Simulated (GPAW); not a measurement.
A computed Ag L₃-edge spectrum of one site in a crystal of Ag and I. Method: GPAW, LDA, full core hole (charged cell) in a small cell, dipole transitions, broadening that rises with energy.

Energy from the lowest empty level; intensity scaled to a mean of 1 over the first 20 eV:

| E (eV) | intensity |
| --- | --- |
| -2.0 | 0.01 |
| -1.4 | 0.02 |
| -0.8 | 0.04 |
| -0.2 | 0.07 |
| 0.4 | 0.12 |
| 1.0 | 0.18 |
| 1.6 | 0.26 |
| 2.2 | 0.31 |
| 2.8 | 0.31 |
| 3.4 | 0.29 |
| 4.0 | 0.33 |
| 4.6 | 0.48 |
| 5.2 | 0.70 |
| 5.8 | 0.89 |
| 6.4 | 0.97 |
| 7.0 | 0.94 |
| 7.6 | 0.88 |
| 8.2 | 0.86 |
| 8.8 | 0.89 |
| 9.4 | 0.96 |
| 10.0 | 1.03 |
| 10.6 | 1.10 |
| 11.2 | 1.17 |
| 11.8 | 1.28 |
| 12.4 | 1.44 |
| 13.0 | 1.57 |
| 13.6 | 1.61 |
| 14.2 | 1.54 |
| 14.8 | 1.45 |
| 15.4 | 1.39 |
| 16.0 | 1.37 |
| 16.6 | 1.36 |
| 17.2 | 1.35 |
| 17.8 | 1.36 |
| 18.4 | 1.42 |
| 19.0 | 1.52 |
| 19.6 | 1.66 |
| 20.2 | 1.79 |
| 20.8 | 1.85 |
| 21.4 | 1.84 |
| 22.0 | 1.78 |
| 22.6 | 1.70 |
| 23.2 | 1.63 |
| 23.8 | 1.58 |
| 24.4 | 1.55 |
| 25.0 | 1.54 |
| 25.6 | 1.53 |
| 26.2 | 1.50 |
| 26.8 | 1.43 |
| 27.4 | 1.36 |
| 28.0 | 1.28 |
| 28.6 | 1.23 |
| 29.2 | 1.20 |
| 29.8 | 1.20 |
| 30.4 | 1.22 |
| 31.0 | 1.25 |
| 31.6 | 1.28 |

Question: What surroundings does the absorber have?

At an L edge the dipole rule selects empty d and s states; the absorber's d shell is nominally full, so the onset shows only d character mixed into the empty bands. It is atom 2 of AgI (Fm-3m), with 6 I at 3.03 Å (octahedral, site symmetry m-3m). Its main maxima below 30 eV lie at 6.6 eV (0.97), 13.6 eV (1.61) and 21.0 eV (1.86). A near-edge spectrum doesn't fix the structure by itself; it is matched against candidates. Only the L₃ part is meant: spin–orbit coupling of the core level isn't computed and the L₂ copy isn't added. The script folds with a Gaussian, whereas the core hole's own line is a Lorentzian, so the onset is too steep and the first peak too high. The mesh is coarse (0.51 Å⁻¹ between points), so small maxima may be mesh ripples. Lifetime broadening is put in by hand, and intensities beyond about 20 eV depend on it and on the partial waves. The structure is a published determination, not relaxed.

What the underlying runs cost (GPAW, LDA, AgI, cutoff 430 eV), all on 4 MPI ranks of Arm Neoverse V2, shared host:

| run | atoms | k-mesh | spectrum's k-mesh | empty bands | core hole | wall time |
| --- | --- | --- | --- | --- | --- | --- |
| SCF | 2 | 7×7×7 | – | – | – | 5.5 s |
| core-level spectrum | 12 | 2×2×2 | 2×2×2 | 202 | FCH | 2.5 min |

[Hosts, paths, dates, database ids (printed as entryN), source tags and the programs' standing remarks are cut or masked in the printed files.]

[Lists of maxima count a maximum above −3 eV only where it reaches 4 % of the highest in the window and stands out from its surroundings by 2 % of it (1.5 % where it reaches 55 %); shoulders and weaker maxima are passed over, and of the rest the first, up to two pre-edge ones and the few strongest are named.]
